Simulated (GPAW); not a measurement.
A computed O K-edge spectrum of one site in a crystal of H, Mn and O, with its zero at a photon energy of about 527.3 eV (LDA puts this hole about 4 eV below PBE, itself good to a few eV). Method: GPAW, LDA, excited-electron core hole (neutral cell) in a small cell, dipole transitions, broadening that rises with energy.

Energy from the lowest empty level; intensity scaled to a mean of 1 over the first 20 eV:

```
E (eV)  intensity
  -2.0       0.00
  -1.4       0.00
  -0.8       0.02
  -0.2       0.36
   0.4       0.99
   1.0       1.07
   1.6       1.38
   2.2       1.85
   2.8       1.71
   3.4       1.23
   4.0       1.42
   4.6       1.94
   5.2       2.16
   5.8       1.88
   6.4       1.42
   7.0       1.01
   7.6       0.83
   8.2       0.82
   8.8       0.80
   9.4       0.69
  10.0       0.57
  10.6       0.53
  11.2       0.58
  11.8       0.66
  12.4       0.70
  13.0       0.69
  13.6       0.67
  14.2       0.67
  14.8       0.70
  15.4       0.73
  16.0       0.75
  16.6       0.74
  17.2       0.73
  17.8       0.74
  18.4       0.76
  19.0       0.80
  19.6       0.83
  20.2       0.86
  20.8       0.88
  21.4       0.90
  22.0       0.92
  22.6       0.93
  23.2       0.93
  23.8       0.92
  24.4       0.89
  25.0       0.86
  25.6       0.82
  26.2       0.78
  26.8       0.74
  27.4       0.70
  28.0       0.68
  28.6       0.67
  29.2       0.67
  29.8       0.68
  30.4       0.69
  31.0       0.70
  31.6       0.70
```

**Question.** Which coordination does this site have?

A K edge sees empty p states; the first features are O p mixed into the empty d states of the Mn neighbours, and the broad ones above probably into the cations' higher empty bands. It is atom 2 of MnH2O2 (P1), with 1 H at 0.97 Å, 1 Mn at 2.20 Å, 1 Mn at 2.25 Å and 1 Mn at 2.27 Å (distorted tetrahedral, site symmetry 1). Its main maxima below 24 eV lie at 2.4 eV (1.87), 5.1 eV (2.16) and 22.8 eV (0.93). A near-edge spectrum doesn't fix the structure by itself; it is matched against candidates. The hole lies in one spin channel, while the script sums the empty states of both and takes the lower zero; where the two channels are split, this blurs and shifts the curve. The unit cell's mesh shows no gap over 0.35 eV. That is right for a metallic compound; for a small-gap or correlated insulator it would be the fault of the functional or of the assumed magnetic order, and the hole would be screened too well. The crystal has 2 inequivalent O sites and not all are shown here, while a measurement adds them all. The spins start ferromagnetically in a simple order, which needn't be the measured one; gap and edge can depend on it. The holes are only 5.8 Å apart, so the shape is probably not converged with cell size; no larger cell was run here. The mesh is coarse (0.32 Å⁻¹ between points), so small maxima may be mesh ripples. Lifetime broadening is put in by hand, and intensities beyond about 20 eV depend on it and on the partial waves. The structure is a computed Materials Project entry and may be a hypothetical form.

Run times and hardware (GPAW, LDA, spin-polarised, MnH2O2, cutoff 500 eV), all on 4 MPI ranks of Intel Xeon Platinum 8488C (Sapphire Rapids), shared host:

| run | atoms | k-mesh | spectrum's k-mesh | empty bands | core hole | wall time |
| --- | --- | --- | --- | --- | --- | --- |
| SCF | 5 | 7×7×4 | – | – | – | 26 s |
| core-level spectrum | 15 | 3×3×4 | 4×4×5 | 105 | XCH | 3 min |

[Banner, clock and machine lines of the logs are left out without a mark of their own.]

[Logs are printed without paths, hosts, clocks, repeated set-up lines and the standing remarks that a program may print on its own settings, such as how far it seeks lower states.]

[Hosts, paths, dates, database ids (printed as entryN), source tags and the programs' standing remarks are cut or masked in the printed files.]

[Lists of maxima count a maximum above −3 eV only where it reaches 4 % of the highest in the window and stands out from its surroundings by 2 % of it (1.5 % where it reaches 55 %); shoulders and weaker maxima are passed over, and of the rest the first, up to two pre-edge ones and the few strongest are named.]
